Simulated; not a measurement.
# C_i (6-fold void) in C (Fd-3m), charge +1

How does the lattice of C (Fd-3m) respond to C_i (6-fold void) at charge +1, and which states lie at the filling edge? The model is a cell of 128 host atoms with 1 C put in.

Method: plane-wave PAW DFT, PBEsol; relaxation and single points of a defect supercell at fixed charge in a uniform background.

## (1) Set-up

The cell holds 129 atoms: 129 C. Cell: a = 10.052 Å, b = 10.052 Å, c = 10.052 Å, α = 60.0°, β = 60.0°, γ = 60.0°. It derives from C (space group Fd-3m). Nearest the centre at fractional (0.531, 0.156, 0.656): C129 at 0.00 Å, C72 at 1.47 Å, C71 at 1.47 Å, C77 at 1.47 Å, C79 at 1.47 Å, C78 at 1.47 Å, C70 at 1.47 Å, C46 at 2.31 Å. The cell carries charge +1.

The host's dielectric constants go in as inputs: 5.87 for the electrons alone, 5.87 with the ions, from a response run on this crystal (DFPT, PBEsol) at that run's own cell.

The cell's shortest repeat is 10.1 Å.

The total moment is held at 1 μB.

## (2) Relaxing the atoms, PBEsol

Each atom starts 0.05 Å or so off its site in a random direction: a symmetric start keeps its symmetry, and would miss off-centre moves and Jahn–Teller distortions. Forces are taken at one point at (¼, ¼, ¼). The cell holds 1 electron fewer than the neutral one, with a uniform background that keeps it neutral on the whole. The electron count is odd, so at least one spin is unpaired; this run locks the moment at 1 μB.

Input file qp1_M1.relax/input.yaml:

```yaml
crystal:
  lattice:
    - [0.0, 1.77688093, 1.77688093]
    - [1.77688093, 0.0, 1.77688093]
    - [1.77688093, 1.77688093, 0.0]
  atoms:
    - { symbol: C, position: [0.0, 0.0, 0.0] }
    - { symbol: C, position: [0.25, 0.25, 0.25] }
  supercell: [4, 4, 4]
  defects:
    - { interstitial: { symbol: C, position: [0.53125, 0.15625, 0.65625] } }
total_charge: 1
basis:
  ecutwfc: 420
  xc_grid: 2
hamiltonian:
  xc: pbesol
  pseudopotentials: { kind: paw, paw: { folder: soft_1 }, xc_functional: pbe }
kpoints:
  mp_grid: { grid: [1, 1, 1], shift: [0.25, 0.25, 0.25] }
magnetization:
  spin_polarized: true
  initial_magnetization: 1
  spin_locking: { lock_magnetization: hard }
scf:
  occupations: { method: fixed }
  max_iter: 60
output:
  forces: true
  charged_corrections: { epsilon: 5.87, static_epsilon: 5.87 }
relax:
  f_tol: 0.02
  max_steps: 80
  random_displacement: { amplitude: 0.05, seed: 7007 }
checkpoint:
  write: "../qp1_M1.relax.run"
  compress: false
  write_wavefunctions: true
  write_every: 100000
```

Command:

```sh
$ dft run input.yaml --threads 4 --pin off --max-ram 15073MiB --backend cpu --events-out ev --progress --plain --runs-dir out
```

Numbers of over 12 decimals in the logs are rounded to 6 here.

The log of the run:

```text
[... repeated set-up lines and file paths are left out, and long positions are rounded to six places ...]
Engine: dft, aarch64-unknown-linux-gnu
Pseudopotentials: kind: paw
Pseudopotential: C, paw, valence charge 4, recommended cutoff 420 eV (normal), soft_1/C.paw
Functional definition: PBEsol
  exchange = pbesol_x
  correlation = pbesol_c
Crystal: 129 atoms, lattice volume = 718.100 Å³
Basis set: ecut = 420 eV, 14163 PW (Γ), exchange–correlation on 144×144×144 points (8 copies of the dense FFT grid, shifted against one another)
Bands: 387, of which v1, the nominal top of the filled ones, is band 258 counted from 1 (257 counted from 0)
Symmetry: 1 space group operations
k-points: 1
Non-local potential: C, projectors of the file, l = 0: 2, l = 1: 2, l = 2: 1
PAW form: soft (Blöchl's): semilocal exchange-correlation on the pseudo side does not see the compensation charge
PAW frozen core: C, regenerated for the run's functional, and the local potential with it (the file was generated under x = pbe(κ = 0.804, μ = 0.219515), c = pbe(β = 0.066725))
PAW one-centre angular grid: C, 110 points (default); XC on 64 Gauss nodes
Initial density: superposition of atomic densities (chi_scale 0.1, normalization cell)
Starting moments: Σ|m| = 1 μB on 129 of 129 sites
Initial wavefunctions: pseudopotential atomic-orbital guess
Functional: x = pbesol(κ = 0.804, μ = 0.123457), c = pbesol(β = 0.046)
SCF iter   1: F=—  HF=-31844.520658 eV  |F-HF|=—  |Δ(HF+E_count)|=         —  Δρ=7.05e-2 (↑7.05e-2 ↓7.05e-2)  dr2=1.01e2  dr2_m=9.11e-2  M=1.000 μB ∫|m|=1.002 μB  β_m=0.30  ethr=3.10e-3  ⟨swp⟩=5.0  Hψ=2616  notcnv=0  defer=254
preconditioner: auto → Resta (q_TF=auto, 2.581 Å⁻¹)  ε∞=4.3  [insulator: Δε(μ)=0.815 eV  Ē_g=17.265 eV  n_scr=180 (ndim 8)  ℏωp=31.4 eV  f_vac=0.000  ε∞_Penn≈4.3]
spin=Collinear: Resta preconditioning applied to the charge; magnetization (m = ρ↑ − ρ↓) channel mixes plain (no charge-response kernel on spin).
SCF iter   2: F=—  HF=-31826.208327 eV  |F-HF|=—  |Δ(HF+E_count)|=    1.83e1  Δρ=5.11e-2 (↑5.11e-2 ↓5.11e-2)  dr2=5.35e1  dr2_m=4.61e-2  M=1.000 μB ∫|m|=1.007 μB  β_m=0.65  ethr=3.10e-3  ⟨swp⟩=3.0  Hψ=1310  notcnv=0  defer=254
SCF iter   3: F=—  HF=-31805.402935 eV  |F-HF|=—  |Δ(HF+E_count)|=    2.08e1  Δρ=3.79e-3 (↑3.79e-3 ↓3.79e-3)  dr2=1.84e-1  dr2_m=1.62e-4  M=1.000 μB ∫|m|=1.062 μB  β_m=0.77  ethr=3.10e-3  ⟨swp⟩=3.0  Hψ=1060  notcnv=0  defer=255
SCF iter   4: F=—  HF=-31805.540469 eV  |F-HF|=—  |Δ(HF+E_count)|=   1.38e-1  Δρ=1.20e-3 (↑1.20e-3 ↓1.18e-3)  dr2=2.27e-2  dr2_m=9.83e-5  M=1.000 μB ∫|m|=1.070 μB  β_m=0.86  ethr=3.58e-5  ⟨swp⟩=3.0  Hψ=1308  notcnv=0  defer=255
SCF iter   5: F=—  HF=-31805.554668 eV  |F-HF|=—  |Δ(HF+E_count)|=   1.42e-2  Δρ=2.73e-4 (↑2.73e-4 ↓2.08e-4)  dr2=2.20e-3  dr2_m=3.88e-5  M=1.000 μB ∫|m|=1.073 μB  β_m=0.79  ethr=4.41e-6  ⟨swp⟩=3.0  Hψ=1051  notcnv=0  defer=255
SCF iter   6: F=—  HF=-31805.553897 eV  |F-HF|=—  |Δ(HF+E_count)|=   7.71e-4  Δρ=5.58e-5 (↑5.58e-5 ↓5.26e-5)  dr2=5.09e-5  dr2_m=4.68e-7  M=1.000 μB ∫|m|=1.073 μB  β_m=0.83  ethr=4.28e-7  ⟨swp⟩=2.0  Hψ=907  notcnv=0  defer=255
SCF iter   7: F=—  HF=-31805.553930 eV  |F-HF|=—  |Δ(HF+E_count)|=   3.31e-5  Δρ=1.86e-5 (↑1.86e-5 ↓1.66e-5)  dr2=6.01e-6  dr2_m=5.92e-8  M=1.000 μB ∫|m|=1.073 μB  β_m=0.80  ethr=1.94e-9  ⟨swp⟩=4.0  Hψ=2035  notcnv=0
SCF iter   8: F=-31805.553932 eV  HF=-31805.553932 eV  |F-HF|=8.81e-9  |Δ(HF+E_count)|=   1.66e-6  Δρ=2.44e-6 (↑2.32e-6 ↓2.44e-6)  dr2=1.22e-7  dr2_m=1.74e-9  M=1.000 μB ∫|m|=1.073 μB  ethr=1.17e-9  ⟨swp⟩=3.0  Hψ=1549  notcnv=0
SCF 1 converged in 8 iterations: F = -31805.553932 eV  dr2 = 1.22e-7
  greatest PAW one-centre occupation: 0.762 electrons in one spin orbital (limit 2), on the C atom at site 128 (counted from 0), in its partial waves of l = 0
relax step   1: F+E_penalty+E_count = -31805.55393212 eV  Δ(F+E_penalty+E_count) = +0.000e0 eV  max|allowed force component| = 7.916e0 eV/Å  Δτ_max = 0.0000 Å  (8 SCF iters, dr2 threshold 1.00e-5 eV, accepted)
[... the SCF cycles and remarks between the steps are left out from here to the last step ...]
relax step   2: F+E_penalty+E_count = -31812.57568599 eV  Δ(F+E_penalty+E_count) = -7.022e0 eV  max|allowed force component| = 4.339e0 eV/Å  Δτ_max = 0.0787 Å  (5 SCF iters, dr2 threshold 1.00e-4 eV, accepted)
relax step   3: F+E_penalty+E_count = -31815.25454553 eV  Δ(F+E_penalty+E_count) = -2.679e0 eV  max|allowed force component| = 5.259e0 eV/Å  Δτ_max = 0.2000 Å  (7 SCF iters, dr2 threshold 1.00e-4 eV, accepted)
relax step   4: F+E_penalty+E_count = -31816.13059632 eV  Δ(F+E_penalty+E_count) = -8.761e-1 eV  max|allowed force component| = 5.895e0 eV/Å  Δτ_max = 0.2000 Å  (7 SCF iters, dr2 threshold 1.00e-4 eV, accepted)
relax step   5: F+E_penalty+E_count = -31817.47060561 eV  Δ(F+E_penalty+E_count) = -1.340e0 eV  max|allowed force component| = 4.102e0 eV/Å  Δτ_max = 0.2000 Å  (7 SCF iters, dr2 threshold 1.00e-4 eV, accepted)
relax step   6: F+E_penalty+E_count = -31818.99256797 eV  Δ(F+E_penalty+E_count) = -1.522e0 eV  max|allowed force component| = 1.597e0 eV/Å  Δτ_max = 0.2000 Å  (12 SCF iters, dr2 threshold 1.00e-4 eV, accepted)
relax step   7: F+E_penalty+E_count = -31819.31577985 eV  Δ(F+E_penalty+E_count) = -3.232e-1 eV  max|allowed force component| = 6.039e-1 eV/Å  Δτ_max = 0.1058 Å  (8 SCF iters, dr2 threshold 1.00e-4 eV, accepted)
relax step   8: F+E_penalty+E_count = -31819.00641491 eV  Δ(F+E_penalty+E_count) = +3.094e-1 eV  max|allowed force component| = 1.476e0 eV/Å  Δτ_max = 0.1210 Å  (8 SCF iters, dr2 threshold 5.22e-5 eV, rejected (line search))
relax step   9: F+E_penalty+E_count = -31819.34886447 eV  Δ(F+E_penalty+E_count) = -3.308e-2 eV  max|allowed force component| = 3.953e-1 eV/Å  Δτ_max = 0.0316 Å  (10 SCF iters, accepted)
relax step  10: F+E_penalty+E_count = -31819.34629531 eV  Δ(F+E_penalty+E_count) = +2.569e-3 eV  max|allowed force component| = 2.538e-1 eV/Å  Δτ_max = 0.0136 Å  (6 SCF iters, dr2 threshold 2.23e-5 eV, rejected (line search))
relax step  11: F+E_penalty+E_count = -31819.35380537 eV  Δ(F+E_penalty+E_count) = -4.941e-3 eV  max|allowed force component| = 6.430e-2 eV/Å  Δτ_max = 0.0068 Å  (8 SCF iters, accepted)
relax step  12: F+E_penalty+E_count = -31819.35455214 eV  Δ(F+E_penalty+E_count) = -7.468e-4 eV  max|allowed force component| = 2.884e-2 eV/Å  Δτ_max = 0.0025 Å  (8 SCF iters, accepted)
relax step  13: F+E_penalty+E_count = -31819.35466341 eV  Δ(F+E_penalty+E_count) = -1.113e-4 eV  max|allowed force component| = 2.367e-2 eV/Å  Δτ_max = 0.0006 Å  (7 SCF iters, accepted)
SCF iter   1: F=—  HF=-31819.354686 eV  |F-HF|=—  |Δ(HF+E_count)|=         —  Δρ=2.49e-5 (↑2.49e-5 ↓2.23e-5)  dr2=9.23e-6  dr2_m=4.36e-7  M=1.000 μB ∫|m|=1.093 μB  β_m=0.30  ethr=1.07e-8  ⟨swp⟩=4.5  Hψ=1458  notcnv=0  defer=242
SCF iter   2: F=—  HF=-31819.354684 eV  |F-HF|=—  |Δ(HF+E_count)|=   1.48e-6  Δρ=1.61e-5 (↑1.61e-5 ↓1.51e-5)  dr2=3.53e-6  dr2_m=1.93e-7  M=1.000 μB ∫|m|=1.093 μB  β_m=0.55  ethr=1.79e-9  ⟨swp⟩=1.5  Hψ=791  notcnv=0  defer=242
SCF iter   3: F=—  HF=-31819.354683 eV  |F-HF|=—  |Δ(HF+E_count)|=   8.51e-7  Δρ=6.53e-6 (↑6.53e-6 ↓2.84e-6)  dr2=4.07e-7  dr2_m=6.49e-8  M=1.000 μB ∫|m|=1.093 μB  β_m=0.51  ethr=6.85e-10  ⟨swp⟩=2.5  Hψ=1048  notcnv=0  defer=242
iter 4 did not close the SCF: its close was put off for a magnetic moment that had not settled (scf_convergence_deferred on its scf_iter line)
SCF iter   4: F=-31819.354683 eV  HF=-31819.354683 eV  |F-HF|=2.23e-9  |Δ(HF+E_count)|=   3.46e-8  Δρ=1.32e-6 (↑1.01e-6 ↓1.32e-6)  dr2=1.53e-8  dr2_m=2.71e-9  M=1.000 μB ∫|m|=1.093 μB  β_m=0.56  ethr=1.94e-11  ⟨swp⟩=4.0  Hψ=1840  notcnv=0
iter 5 did not close the SCF: its close was put off for a magnetic moment that had not settled (scf_convergence_deferred on its scf_iter line)
SCF iter   5: F=-31819.354683 eV  HF=-31819.354683 eV  |F-HF|=3.42e-10  |Δ(HF+E_count)|=   3.43e-9  Δρ=7.32e-7 (↑7.32e-7 ↓4.46e-7)  dr2=3.12e-9  dr2_m=1.52e-9  M=1.000 μB ∫|m|=1.093 μB  β_m=0.73  ethr=2.98e-12  ⟨swp⟩=1.0  Hψ=1830  notcnv=0
SCF iter   6: F=-31819.354683 eV  HF=-31819.354683 eV  |F-HF|=5.75e-10  |Δ(HF+E_count)|=   1.26e-9  Δρ=4.29e-7 (↑4.29e-7 ↓9.97e-8)  dr2=1.16e-9  dr2_m=4.06e-10  M=1.000 μB ∫|m|=1.093 μB  ethr=1.00e-12  ⟨swp⟩=1.0  Hψ=1830  notcnv=0
SCF 14 converged in 6 iterations: F = -31819.354683 eV  dr2 = 1.16e-9
relax step  14: F+E_penalty+E_count = -31819.35468328 eV  Δ(F+E_penalty+E_count) = -1.988e-5 eV  max|allowed force component| = 1.666e-2 eV/Å  Δτ_max = 0.0005 Å  (6 SCF iters, accepted)
NSCF: frozen V_eff on 1 k-points
the band table was solved once a step of the walk had ended and its energy, with any forces and stress, was formed, with the checks that follow a solve (3720 applications of the Hamiltonian). They found nothing against the state; [...]
SCF converged after 6 iterations
Stability checked in part: among states of this total moment the steps that led to this state did not find it unstable. No probe was made; neither looks for a lower state of another moment (fixed_total_moment; see scf.lower_state_search)
Magnetization: 1.0000 μB (258.0000 up, 257.0000 down)
Absolute magnetization: 1.0978 μB (∫|ρ↑−ρ↓|, with the PAW one-centre terms)
Spin contamination: 0.0086 ħ² per cell (⟨S²⟩ above its minimum at these occupations)
Per-site moments (μB) at R_I (Å): [(6.920646182655168e-5, 0.633723), (-7.911095417278833e-5, 0.633160), (0.000204689, 0.633160), [... 126 left out ...]
Free energy (F): -31819.354683 eV
Harris-Foulkes:  -31819.354683 eV  (|F-HF|=5.75e-10)
Internal energy: -31819.354683 eV  (E = F + TS)
E sigma→0 (E₀):  -31819.354683 eV
Fermi energy:    14.048649 (↑ 14.048649, ↓ 13.447127) eV
--- Per-component energies (eV) ---
  E_band       = 2337.549547
  E_kinetic    = 11642.245473
  E_local      = -7055.349717  (includes V_loc(G=0)·N_el)
  E_nonlocal   = 2968.634209
  E_hartree    = 1688.510541
  E_xc         = -6120.296032
  E_vxc        = -7582.249023  (∫ρ·V_xc dr)
  E_paw        = -12398.536511  (= ΣΔE_a)
  E_vpaw       = -1012.755104  (= ΣTr[D̂ρ^β])
  E_aug_tail   = 0.002618  (compensation charges beyond the density's cutoff)
  E_ewald      = -22547.287227
  E_core_change = 2.721963  (= ΣΔE_core)
  E_smearing   = -0.000000  (= −TS)
  E_closure    = 0.000000  (closes the sum)
  E_deformation_potential = 21.978648  (in the stress; not in F)
  Σ components = -31819.354683   (vs F -31819.354683, Δ=0.00e0)
--- Forces (eV/Å), atoms counted from 1 ---
  atom   1  C     -0.00037728    -0.00034168    -0.00005374
  atom   2  C     -0.00008868    -0.00057301    -0.00047183
  [... 37 atoms left out ...]
  atom  40  C     -0.00041581    -0.00014167    -0.00113919
  [... 5 atoms left out ...]
  atom  46  C     -0.00030164    -0.00059516     0.00074939
  atom  47  C      0.00051886     0.00120327     0.00135181
  [... 22 atoms left out ...]
  atom  70  C     -0.00047599     0.00018058     0.00056379
  atom  71  C      0.00075539    -0.00147424    -0.00065761
  atom  72  C      0.00030154     0.00291430     0.00390303
  [... 4 atoms left out ...]
  atom  77  C      0.00144036    -0.00110912    -0.00055505
  atom  78  C      0.00325361     0.00038263     0.00237644
  atom  79  C     -0.00201576    -0.01666423    -0.00098187
  [... 49 atoms left out ...]
  atom 129  C     -0.00241825     0.01175906    -0.00387363
  max |Σ_I F_I| component: 2.60e-5 eV/Å
--- Charged-cell corrections in eV (Makov–Payne, q = +1.000 e, ε = 5.870) ---
  F (periodic)     = -31819.354683  (uncorrected; the corrections below are reported, never added to it)
  E_corr1          = +0.395605  (monopole, q²α_M/2εL)
  F Makov-Payne    = -31818.959078  (F + E_corr1; no measured alignment; for a localised charge, not one spread in a band: unchecked)
  no potential alignment in this run, which stands beside a crystal: run the host's input off dft write-host-input, and read the two finished runs by dft place-levels (neither reads a slab, a wire or a sheet, whose cell leaves a vacuum)
--- Band table (eV) ---
  k-point 0 ↑: bands = ["-8.2271", "-7.3789", "-6.8964", "-6.6625", [... 379 left out ...] "24.5514", "24.5770", "24.5992", "24.6243"]
  k-point 0 ↓: bands = ["-8.1470", "-7.3030", "-6.8387", "-6.6406", [... 379 left out ...] "24.5619", "24.5867", "24.6150", "24.6311"]
--- Relaxed structure (14 steps of the walk, 12 accepted, 0 SCFs on fresh bases) ---
  F+E_penalty+E_count = -31819.35468328 eV   max|allowed force component| = 1.666e-2 eV/Å
  atoms:
    - { symbol: C, position: [0.000123, -0.000161, -0.001504] }
    - { symbol: C, position: [0.063220, 0.061848, 0.061035] }
    [... 37 atoms left out ...]
    - { symbol: C, position: [0.314377, 0.060540, 0.811871] }
    [... 5 atoms left out ...]
    - { symbol: C, position: [0.315679, 0.311303, 0.562395] }
    - { symbol: C, position: [0.252461, 0.249043, 0.751161] }
    [... 22 atoms left out ...]
    - { symbol: C, position: [0.565337, 0.057358, 0.557673] }
    - { symbol: C, position: [0.502392, -0.011323, 0.745880] }
    - { symbol: C, position: [0.573203, 0.040413, 0.804940] }
    [... 4 atoms left out ...]
    - { symbol: C, position: [0.503807, 0.245697, 0.491686] }
    - { symbol: C, position: [0.581707, 0.305501, 0.540311] }
    - { symbol: C, position: [0.454872, 0.294598, 0.794081] }
    [... 49 atoms left out ...]
    - { symbol: C, position: [0.545897, 0.204022, 0.703563] }
```

Run time: 8.1 min. Hardware: 4 threads of Arm Neoverse V1, shared host; peak memory 3.3 GiB; 32 min of CPU time.

The steps of the relaxation:

```csv
step,energy less that of the first step (eV),largest force component (eV/Å)
1,0.0000,7.9158
2,-7.0218,4.3385
3,-9.7006,5.2593
4,-10.5767,5.8945
5,-11.9167,4.1024
6,-13.4386,1.5968
7,-13.7618,0.6039
8,-13.4525,1.4763
9,-13.7949,0.3953
10,-13.7924,0.2538
11,-13.7999,0.0643
12,-13.8006,0.0288
13,-13.8007,0.0237
14,-13.8008,0.0167
```

Relaxation steps 8, 10 were tried and not accepted.

The atoms that moved most (Å, from the sites as typed, ahead of the random displacement, the mean shift of all atoms taken out):

```csv
atom,dx,dy,dz,length
C129,0.678,0.440,0.441,0.920
C79,0.632,-0.008,-0.007,0.632
C72,-0.209,0.022,-0.084,0.226
C78,-0.205,-0.022,0.084,0.223
C48,0.190,-0.029,-0.087,0.211
C80,0.181,0.016,0.082,0.200
C71,-0.108,-0.013,-0.067,0.127
C109,-0.110,0.005,0.060,0.125
```

The largest force component ends at 0.0167 eV/Å, within the tolerance of 0.02 eV/Å. The energy fell by 13.80 eV, counted from the randomly displaced start.

Neighbours of C129 at the end:

```csv
atom,distance (Å)
C79,1.287
C78,1.402
C72,1.404
C77,2.173
C103,2.177
C80,2.179
C48,2.187
C71,2.213
C109,2.215
```

Among the bonds that opened: C79–C72 1.54 to 2.18 Å; C79–C78 1.54 to 2.18 Å.

(Part 1 of 2 ends here.)

[Logs are printed without paths, hosts, clocks, repeated set-up lines and the standing remarks that a program may print on its own settings, such as how far it seeks lower states.]

[Hosts, paths, dates, database ids (printed as entryN), source tags and the programs' standing remarks are cut or masked in the printed files.]

[A defect's name tells the site on which it was built; relaxed atoms can leave that site.]

[For some hosts the program warned that the k-mesh of the response run may be too coarse for force constants and the static dielectric constant; such warnings are not shown here.]
